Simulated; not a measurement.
SiC (F-43m): least direct gap against volume

The cell of SiC (F-43m) is scaled evenly and the response computed anew at each volume, on one mesh.

The structure is cubic, space group F-43m (No. 216). Conventional cell: a = 4.358 Å, b = 4.358 Å, c = 4.358 Å, α = 90.00°, β = 90.00°, γ = 90.00°. Around Si on site a lie 4 C at 1.89 Å. C on site c has 4 Si at 1.89 Å as nearest neighbours.

Method: PBE, independent particles, k-mesh 10×10×10 with interpolation inside its cells, Gaussian parameter 0.1 eV.

Launch of the response step: `dft run input.yaml --threads 4 --pin off --max-ram 8192MiB --backend cpu --events-out ev --progress --plain --runs-dir out`. The series took 21 s in all, on 4 threads of Intel(R) Xeon(R) Processor @ 2.70GHz (shared host).

| V/V₀ | V (Å³, primitive cell) | least direct gap (eV) |
| --- | --- | --- |
| 0.94 | 19.45 | ? |
| 0.96 | 19.86 | 4.5862 |
| 0.98 | 20.28 | 4.5658 |
| 1.00 | 20.69 | 4.5455 |
| 1.02 | 21.11 | 4.5246 |
| 1.04 | 21.52 | 4.5040 |
| 1.06 | 21.93 | 4.4828 |

For small changes the quantity should be close to linear in ln V.

Working, on the rows shown:

| x = ln(V/V₀) | y = least direct gap |
| --- | --- |
| -0.040822 | 4.5862 |
| -0.0202027 | 4.5658 |
| 0 | 4.5455 |
| 0.0198026 | 4.5246 |
| 0.0392207 | 4.504 |
| 0.0582689 | 4.4828 |

Means: x̄ = 0.0093779, ȳ = 4.5348. Σ(x − x̄)(y − ȳ) = -0.007165, Σ(x − x̄)² = 0.006873. Slope = -0.007165 / 0.006873 = -1.043; intercept = ȳ − slope · x̄ = 4.5446. The line misses the rows shown by at most 0.001 eV.

Question: What does the fit predict for the withheld row, and how well does it do?

Answer: At x = -0.061875 the line gives y = 4.6091 eV. The run gave 4.6062 eV, so the extrapolation is off by 0.0029 eV, 2 % of the range in the table.

Between the rows on either side of x = 0 the slope is (4.5246 − 4.5658) / (0.019803 − (-0.020203)) = -1.03. That is a volume deformation potential of -1.0 eV: the least direct gap on this mesh widens by 10 meV for each per cent of compression. PBE gaps are as a rule too small.
